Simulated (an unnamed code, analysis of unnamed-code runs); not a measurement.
# Can an added hole hop between F atoms in K2TiF6 (P-3m1)?, part 2 of 2

Question: does an added hole stay on the F atom where it is started in K2TiF6 (P-3m1), and if so, how high is the barrier for a hop to another F site nearby? Model: a cell of 54 host atoms.

unnamed code; plane-wave PAW DFT, PBEsol+U; relaxation of all atoms of a supercell at fixed charge in a uniform background.

So far. Step 2 (The cell without the carrier): The largest displacement from an ideal site is 0.081 Å. Step 3 (The hole on the first site): The largest changes of the moments are 0.94 μB on F15, 0.01 μB on F21 and 0.01 μB on F23. The largest part sits on the chosen site.

## 4. The hole on the second site

The same start is made on the second site, to get the end of the hop.

The input, B.relax/input.yaml:

```yaml
crystal:
  lattice:
    - [8.56710139, 4.94621829, 0.0]
    - [-8.56710139, 4.94621829, 0.0]
    - [0.0, 0.0, 9.27079575]
  atoms:
    - { symbol: K, position: [-0.000343, 0.66646, 0.340698] }
    - { symbol: K, position: [0.332895, 0.33319, 0.340776] }
[... 12 atom lines left out ...]
    - { symbol: F, position: [0.667664, 0.490851, 0.386735] }
[... 1 atom line left out ...]
    - { symbol: F, position: [0.508566, 0.176964, 0.386624] }
[... 15 atom lines left out ...]
    - { symbol: K, position: [0.666335, 0.666501, 0.658061] }
[... 2 atom lines left out ...]
    - { symbol: Ti, position: [0.687308, 0.333135, 0.484042] }
[... 11 atom lines left out ...]
    - { symbol: F, position: [0.824074, 0.489351, 0.61139] }
[... 1 atom line left out ...]
    - { symbol: F, position: [0.510099, 0.334532, 0.611532], spin: 1.0 }
[... 3 atom lines left out ...]
    - { symbol: F, position: [0.664911, 0.175363, 0.611263] }
total_charge: 1
basis:
  ecutwfc: 420
  xc_grid: 2
hamiltonian:
  xc: pbesol
  hubbard: { sites: [{ species: F, l: p, u_eff: 7.0 }] }
kpoints:
  mp_grid: { grid: [1, 1, 1] }
magnetization:
  spin_polarized: true
  initial_magnetization: 1
  spin_locking: { lock_magnetization: hard }
scf:
  occupations: { method: fermi_dirac, width: 0.01 }
  max_iter: 120
  lower_state_search: "off"
output:
  forces: true
relax:
  f_tol: 0.015
  max_steps: 70
  escape_saddle: false
checkpoint:
  write: "../B.relax.run"
  compress: false
  write_wavefunctions: true
  write_every: 100000
```

Run with:

```console
> dft run input.yaml --threads 4 --pin off --max-ram 9420MiB --backend cpu --events-out ev --progress --plain --runs-dir out
```

Numbers of over 12 decimals in the logs are rounded to 6 here.

Output:

```text
[...]
Crystal: 54 atoms, lattice volume = 785.695 Å³
Basis set: ecut = 420 eV, 15427 PW (Γ), exchange–correlation on 144×144×128 points (8 copies of the dense FFT grid, shifted against one another)
Bands: 270, of which v1, the nominal top of the filled ones, is band 216 counted from 1 (215 counted from 0)
Symmetry: 1 space group operations
[...]
k-points: 1
[...]
Starting moments: Σ|m| = 1 μB on 1 of 54 sites
[...]
SCF iter   1: F=—  HF=-61900.955170 eV  |F-HF|=—  |Δ(HF+E_count)|=         —  Δρ=5.21e-2 (↑4.82e-2 ↓5.21e-2)  dr2=7.53e1  dr2_m=5.67e-1  M=1.000 μB ∫|m|=1.219 μB  β_m=0.30  ethr=3.10e-3  ⟨swp⟩=5.0  Hψ=2102  notcnv=0  defer=46
[...]
Occupation matrices written to <dir>
--- Relaxed structure (10 steps of the walk, 10 accepted, 0 SCFs on fresh bases) ---
  F+E_penalty+E_count = -61885.20177130 eV   max|allowed force component| = 6.882e-3 eV/Å
  atoms:
    - { symbol: K, position: [0.018760, 0.683974, 0.334123] }
    - { symbol: K, position: [0.321887, 0.333461, 0.330051] }
    [... 8 atoms left out ...]
    - { symbol: F, position: [0.490412, 0.666709, 0.381148] }
    - { symbol: F, position: [0.828256, 0.330224, 0.360935] }
    [... 2 atoms left out ...]
    - { symbol: F, position: [0.646558, 0.482116, 0.408108] }
    [... 1 atom left out ...]
    - { symbol: F, position: [0.495459, 0.186449, 0.408285] }
    [... 15 atoms left out ...]
    - { symbol: K, position: [0.673489, 0.683674, 0.658156] }
    [... 2 atoms left out ...]
    - { symbol: Ti, position: [0.687511, 0.332608, 0.477958] }
    [... 11 atoms left out ...]
    - { symbol: F, position: [0.822643, 0.481605, 0.603972] }
    [... 1 atom left out ...]
    - { symbol: F, position: [0.497974, 0.335099, 0.654740] }
    [... 3 atoms left out ...]
    - { symbol: F, position: [0.669459, 0.182155, 0.604314] }
[key lines of the parts left out:]
SCF converged after 2 iterations
Magnetization: 1.0000 μB (216.0000 up, 215.0000 down)
Free energy (F): -61885.201771 eV
Fermi energy:    0.777551 (↑ 1.585274, ↓ 0.774236) eV
```

Elapsed: 1.7 min, on 4 threads of Arm Neoverse V2, shared host; peak memory 1.5 GiB; 6.5 min of CPU time.

Distances from F50 without and with the hole:

```
atom  without (Å)  with (Å)
Ti36         1.87      2.50
 F15         2.60      2.71
 F17         2.60      2.71
 F42         2.99      2.61
 F44         2.99      2.61
```

The largest changes of the moments are 0.94 μB on F50, 0.01 μB on F42 and 0.01 μB on F44. The largest part sits on the chosen site.

## 5. Points on the line between the two structures

All atoms move on the straight line between the two relaxed structures, 7.10 amu^1/2 Å long in mass-weighted terms. Each point starts from the state of the point before, once from either end, so that both localised states can be followed; the midpoint is also started with the carrier shared.

The input, A.x0500/input.yaml:

```yaml
crystal:
  lattice:
    - [8.56710139, 4.94621829, 0.0]
    - [-8.56710139, 4.94621829, 0.0]
    - [0.0, 0.0, 9.27079575]
  atoms:
    - { symbol: K, position: [0.0176, 0.680043, 0.337625] }
    - { symbol: K, position: [0.319108, 0.329783, 0.33557] }
[... 12 atom lines left out ...]
    - { symbol: F, position: [0.657222, 0.492598, 0.376299], spin: 1.0 }
[... 1 atom line left out ...]
    - { symbol: F, position: [0.505189, 0.182534, 0.401592] }
[... 15 atom lines left out ...]
    - { symbol: K, position: [0.669855, 0.680564, 0.663685] }
[... 2 atom lines left out ...]
    - { symbol: Ti, position: [0.676441, 0.321811, 0.499608] }
[... 11 atom lines left out ...]
    - { symbol: F, position: [0.818768, 0.491535, 0.597539] }
[... 1 atom line left out ...]
    - { symbol: F, position: [0.508597, 0.346013, 0.622823] }
[... 3 atom lines left out ...]
    - { symbol: F, position: [0.666224, 0.175015, 0.621292] }
total_charge: 1
basis:
  ecutwfc: 420
  xc_grid: 2
hamiltonian:
  xc: pbesol
  hubbard: { sites: [{ species: F, l: p, u_eff: 7.0 }] }
kpoints:
  mp_grid: { grid: [1, 1, 1] }
magnetization:
  spin_polarized: true
  initial_magnetization: 1
  spin_locking: { lock_magnetization: hard }
scf:
  occupations: { method: fermi_dirac, width: 0.01 }
  max_iter: 120
  lower_state_search: "off"
output:
  forces: true
  eigenvalues: true
  eigenstates: { localisation: true }
  write_density: true
  write_potential: true
  volumetric_format: npy
checkpoint:
  read: "../A.x0375.run"
  write: "../A.x0500.run"
  compress: false
  write_wavefunctions: true
  write_every: 100000
```

Output:

```text
[...]
Warning: checkpoint.read: the run can stay near the saved state's solution: 54 site(s) moved relative to the saved geometry (max |Δs| = 8.118e-3 fractional); [...]
[...]
Crystal: 54 atoms, lattice volume = 785.695 Å³
Basis set: ecut = 420 eV, 15427 PW (Γ), exchange–correlation on 144×144×128 points (8 copies of the dense FFT grid, shifted against one another)
Bands: 270, of which v1, the nominal top of the filled ones, is band 216 counted from 1 (215 counted from 0)
Symmetry: 1 space group operations
[...]
k-points: 1
[...]
Starting moments: Σ|m| = 1 μB on 1 of 54 sites; this step starts from the density that it was given
[...]
SCF iter  31: F=—  HF=-61884.207530 eV  |F-HF|=—  |Δ(HF+E_count)|=   1.70e-5  Δρ=7.54e-5 (↑2.21e-5 ↓7.54e-5)  dr2=1.64e-5  dr2_m=1.07e-5  M=1.000 μB ∫|m|=1.162 μB  ethr=1.17e-8  ⟨swp⟩=9.0  Hψ=2928  notcnv=0
[...]
iteration 31: the SCF's residuals had fallen too slowly under its mixing. It goes on by minimising its free energy, and can end on another state than longer mixing would; [...]
SCF iter  32: F=—  HF=-61884.207657 eV  |F-HF|=—  |Δ(HF+E_count)|=   1.27e-4  Δρ=3.61e-5 (↑3.61e-5 ↓2.11e-5)  dr2=1.27e-5  dr2_m=1.67e-6  M=1.000 μB ∫|m|=1.162 μB  ethr=3.81e-9  ⟨swp⟩=4.0  Hψ=2799  notcnv=0
[...]
SCF iter  37: F=-61884.207782 eV  HF=-61884.207782 eV  |F-HF|=7.64e-10  |Δ(HF+E_count)|=  7.28e-12  Δρ=7.26e-7 (↑4.40e-7 ↓7.26e-7)  dr2=3.61e-9  dr2_m=1.11e-9  M=1.000 μB ∫|m|=1.168 μB  ethr=1.00e-12  ⟨swp⟩=4.0  Hψ=2843  notcnv=0
SCF 1 converged in 37 iterations: F = -61884.207782 eV  dr2 = 3.61e-9
[...]
SCF converged after 37 iterations
Stability not told: the SCF's own minimisation came to no verdict on its close; the lowest value that the minimisation read is 5.4e-2 (residual 5.9e-3): no lower mode is shown, and none is ruled out
Magnetization: 1.0000 μB (216.0000 up, 215.0000 down)
Absolute magnetization: 1.1704 μB (∫|ρ↑−ρ↓|, with the PAW one-centre terms)
[...]
Per-site moments (μB) at R_I (Å): [(8.388313196554655e-5, 1.092723), (-0.000269411, 1.095716), (3.5464338944180023e-6, 1.093165), [... 51 left out ...]
Free energy (F): -61884.207782 eV
[...]
Internal energy: -61884.207782 eV  (E = F + TS)
E sigma→0 (E₀):  -61884.207782 eV
Fermi energy:    0.100981 (↑ 1.305260, ↓ 0.100981) eV
[...]
--- Forces (eV/Å), atoms counted from 1 ---
  atom   1  K      0.03240984     0.09623716    -0.02144129
  atom   2  K     -0.04087840    -0.10686350     0.05673129
  [... 8 atoms left out ...]
  atom  11  F      0.12119202     0.04473101    -0.07397961
  atom  12  F     -0.13339812    -0.05423029     0.03834295
  [... 2 atoms left out ...]
  atom  15  F     -0.11905946    -0.20462130     0.13898602
  [... 1 atom left out ...]
  atom  17  F     -0.10363331    -0.17061188    -0.40914833
  [... 15 atoms left out ...]
  atom  33  K      0.00284645    -0.10854715     0.14125847
  [... 2 atoms left out ...]
  atom  36  Ti    -0.30558180    -1.24242112     1.81660228
  [... 11 atoms left out ...]
  atom  48  F     -0.15394459     0.40249043     0.02959317
  [... 1 atom left out ...]
  atom  50  F      1.01635829     0.95855938    -1.42389211
  [... 3 atoms left out ...]
  atom  54  F     -0.05326792     0.28978161    -0.37462217
  max |Σ_I F_I| component: 2.80e-5 eV/Å
--- Band table (eV) ---
[...]
Occupation matrices written to <dir>
```

Run time: 98 s. Hardware: 4 threads; peak memory 1.8 GiB.

From eigenstates.tsv, first k-point; energies on the run's zero. The participation number counts the atoms that a state is spread over, of 54; bands count from 0.

| spin | band | energy (eV) | occupation | participation | largest share on | share |
| --- | --- | --- | --- | --- | --- | --- |
| down | 209 | -1.052 | 1.00 | 15.8 | F37 | 0.14 |
| down | 210 | -1.036 | 1.00 | 20.3 | F44 | 0.12 |
| down | 211 | -1.030 | 1.00 | 16.9 | F49 | 0.10 |
| down | 212 | -1.009 | 1.00 | 14.8 | F46 | 0.15 |
| down | 213 | -0.998 | 1.00 | 9.4 | F46 | 0.20 |
| down | 214 | -0.401 | 1.00 | 2.2 | F50 | 0.63 |
| down | 215 | 0.603 | 0.00 | 1.8 | F15 | 0.70 |
| down | 216 | 3.682 | 0.00 | 1.6 | Ti36 | 0.80 |
| down | 217 | 3.818 | 0.00 | 1.5 | Ti36 | 0.81 |
| down | 218 | 3.920 | 0.00 | 1.5 | Ti36 | 0.80 |
| down | 219 | 4.665 | 0.00 | 6.3 | Ti8 | 0.26 |
| up | 210 | -1.073 | 1.00 | 20.6 | F24 | 0.09 |
| up | 211 | -1.053 | 1.00 | 16.3 | F37 | 0.15 |
| up | 212 | -1.045 | 1.00 | 17.7 | F42 | 0.12 |
| up | 213 | -1.030 | 1.00 | 15.6 | F49 | 0.10 |
| up | 214 | -1.014 | 1.00 | 13.3 | F46 | 0.17 |
| up | 215 | -0.998 | 1.00 | 9.4 | F46 | 0.20 |
| up | 216 | 3.607 | 0.00 | 1.5 | Ti36 | 0.82 |
| up | 217 | 3.837 | 0.00 | 1.5 | Ti36 | 0.81 |
| up | 218 | 3.940 | 0.00 | 1.5 | Ti36 | 0.81 |
| up | 219 | 4.665 | 0.00 | 6.3 | Ti8 | 0.26 |
| up | 220 | 4.686 | 0.00 | 3.4 | Ti9 | 0.49 |

Under PBEsol+U (7 eV) at the zone centre alone, the highest filled state is spin down, spread over 2 of 54 atoms, and the lowest empty one, 1.00 eV above it, is spin down, spread over 2 of 54 atoms.

The largest moments in the atoms' spheres: F15 0.71, F50 0.26, Ti36 -0.02, F21 0.01, F44 0.01, F23 0.00 μB.

Spin density in the ab plane at fractional z = 0.500, through the centre, with atoms of Ti within 0.45 Å of it.

Values in units of 1e-2 e/Å³, 13 rows by 16 columns, each cell a mean:
```
 0.0  0.0  0.0  0.0  0.0  0.0  0.0  0.0  0.0  0.0  0.0  0.0  0.0  0.0  0.0  0.0
 0.0  0.0  0.0  0.0  0.0  0.0  0.0  0.0  0.0  0.0  0.0  0.0  0.0  0.0  0.0  0.0
 0.0  0.0  0.0  0.0  0.0  0.0  0.0  0.0  0.0  0.0  0.0  0.0  0.0  0.0  0.0  0.0
 0.0  0.0  0.0  0.0  0.0  0.0  0.0  0.0  0.0  0.0  0.0  0.0  0.0  0.0  0.0  0.0
 0.0  0.0  0.0  0.0  0.0  0.0  0.0  0.0  0.0  0.0  0.0  0.0  0.0  0.0  0.0  0.0
 0.0  0.0  0.0  0.0  0.0  0.0  0.0  0.0  0.0  0.1  0.5  0.4  0.0  0.0  0.0  0.0
 0.0  0.0  0.0  0.0  0.0  0.0  0.0  0.0 -0.1  0.2  1.0  0.1  0.0  0.0  0.0  0.0
 0.0  0.0  0.0  0.0  0.0  0.0  0.0  0.0 -0.3 -1.0 -1.3 -0.4 -0.1  0.0  0.0  0.0
 0.0  0.0  0.0  0.0  0.0  0.0  0.0  0.1 -0.2 -1.1 -2.1 -2.1 -0.3  0.0  0.0  0.0
 0.0  0.0  0.0  0.0  0.0  0.0  0.0  0.0 -0.1 -0.1 -0.9 -1.4 -0.1  0.0  0.0  0.0
 0.0  0.0  0.0  0.0  0.0  0.0  0.0  0.0  0.0  0.0  0.0  0.0  0.0  0.0  0.0  0.0
 0.0  0.0  0.0  0.0  0.0  0.0  0.0  0.0  0.0  0.0  0.0  0.0  0.0  0.0  0.0  0.0
 0.0  0.0  0.0  0.0  0.0  0.0  0.0  0.0  0.0  0.0  0.0  0.0  0.0  0.0  0.0  0.0
```
Columns run along a (9.9 Å), rows up along b (9.9 Å). Atoms in or near the plane, at fractional coordinates: Ti at (0.00, 0.00), Ti at (0.34, 0.66), Ti at (0.68, 0.32).

Valence density in the ab plane at fractional z = 0.500, through the centre, with atoms of Ti within 0.45 Å of it. It is the smooth field of the valence electrons, not physical close to the nuclei.

Ten steps, logarithmic in the rise over the least value, from '_' (0.0 e/Å³) to '@' (9.3 e/Å³), each cell a mean:
```
@@##==::::..______________________________....::::==%%@@
**--::....__________________________________....::==**##
::::....__________................__________..::::------
::....__________..::::::..::::....________....::::::::::
....__________..::::::::::::::..__________..::::::....::
____________....::--++==--::....__________........__....
________....::::++%%%%##==::::....______________________
______..::::::++%%@@@@##==::::..________________________
______..::::--**@@@@%%++::::::..________________________
______....::--**####++::::....__________________..______
______....::::------::::..________________....::::..____
______..::::::::::::::..____________......::----::..____
______..::::....::::..____________......::------::..____
______....____......__________......::--====--::..______
____________________________......::++####**--::..______
__________________________....::::**@@@@@@**--::..______
__________________________....::==%%@@@@%%==::....______
__________________________..::::++##%%##==::..__________
..............__________..::------====--::..____________
::::..::::::..__________..------::::::::..__________....
::::::::::::..__________..::::..........____________..::
==++==--::....__________......__________________....::::
%%%%**--::....________________________________..::::--**
@@@@**--::::..______________________________..::::--**@@
```
Columns run along a (9.9 Å), rows up along b (9.9 Å). Atoms in or near the plane, at fractional coordinates: Ti at (0.00, 0.00), Ti at (0.34, 0.66), Ti at (0.68, 0.32).

Electrostatic potential energy in the ab plane at fractional z = 0.500, through the centre, with atoms of Ti within 0.45 Å of it. With pseudopotentials it is smooth inside the atoms' cores, unlike the true potential.

Values in eV, 13 rows by 16 columns, each cell a mean:
```
-27  -3   8   9   8   8   9  10  10   9   8   9   9   6 -12 -33
  3   8   9   9   9   9   9   9   9   9   9   9   9   6   0  -4
  9   9   9   9   8   3  -1   3   8  10   9   9   9   9   8   8
  8   9   9   7  -7 -28 -29  -4   8   9   8   8   9  10  10   9
  8   9   8  -1 -29 -35 -22   3   9   9   8   8   9   9   9   8
  9  10   8  -1 -15 -11   3   9   9   8   7   8   8   9   9   9
  9  10   9   7   6   8   9  10   9   8   6   4   4   6   9   9
  9   9   9  10   9   9   9   9   8   5  -8 -20 -11   4   8   9
  8   9   9   9   9   8   9   9   6 -10 -33 -35 -15   5   8   8
  9   9  10   9   9   9  10   9   4 -17 -30 -18   2   8   9   9
  8   7   8   9  10  10  10   9   5   1   0   5   8   9   9   9
-10  -8   4   9  10   9   9   9   9   8   8   8   9  10   9   2
-35 -22   4   9   9   8   9   9   9   9   8   8   9   8   0 -26
```
Columns run along a (9.9 Å; values clipped at the 3rd and 97th percentile), rows up along b (9.9 Å). Atoms in or near the plane, at fractional coordinates: Ti at (0.00, 0.00), Ti at (0.34, 0.66), Ti at (0.68, 0.32).

Free energies from the first end:

```
started from  fraction  energy (eV)  moment change on F15 (μB)  on F50 (μB)
  first site         0        0.000                       0.94         0.00
  first site     0.125        0.070                       0.94         0.01
  first site      0.25        0.274                       0.92         0.01
  first site     0.375        0.599                       0.90         0.03
  first site       0.5        0.994                       0.70         0.26
  first site     0.625        0.600                       0.03         0.90
 second site     0.875        0.070                       0.00         0.94
 second site      0.75        0.275                       0.01         0.92
 second site     0.625        0.600                       0.03         0.90
 second site       0.5        0.995                       0.28         0.69
 second site     0.375        0.599                       0.90         0.03
      shared       0.5        0.994                       0.70         0.26
 second site         1        0.000                       0.00         0.94
```

## 6. Outcome

```json
{"barrier forward": "0.99 eV", "barrier backward": "0.99 eV", "distance of the two sites without the carrier": "2.60 Å", "carrier at the midpoint": "unevenly shared"}
```

**Reading.** On this line the hole must cross 0.99 eV to hop 2.60 Å; both ends have the same energy within 0.005 eV. At the midpoint the carrier is unevenly shared between the two sites. With an assumed attempt frequency of 1e13 per second the rate at 300 K would be 2e-04 per second for this barrier, if every crossing succeeded. A straight line need not be the lowest path, so the true barrier at this U can be lower, or higher if the ends can still break their symmetry. No run compares the localised hole with one spread in the band, so its binding is unknown and the barrier may exceed it. Holes in halides commonly bind two halogen atoms into a pair. A U on single atoms favours the one-atom state followed here, and no pair was tried, so these numbers may not belong to the actual polaron. The program's search for lower electronic states was switched off in all runs, so that each state is followed; none is shown to be the lowest at its structure. No image-charge correction is applied; it nearly cancels along the line while the charge stays localised. What this leaves open: sampling at the zone centre alone can move energies of charged and open-shell states by tenths of an eV or more in cells of this size; gap and trapping depend on the U chosen (F p 7.0 eV).

[Logs are printed without paths, hosts, clocks, repeated set-up lines and the standing remarks that a program may print on its own settings, such as how far it seeks lower states.]

[Hosts, paths, dates, database ids (printed as entryN), source tags and the programs' standing remarks are cut or masked in the printed files.]
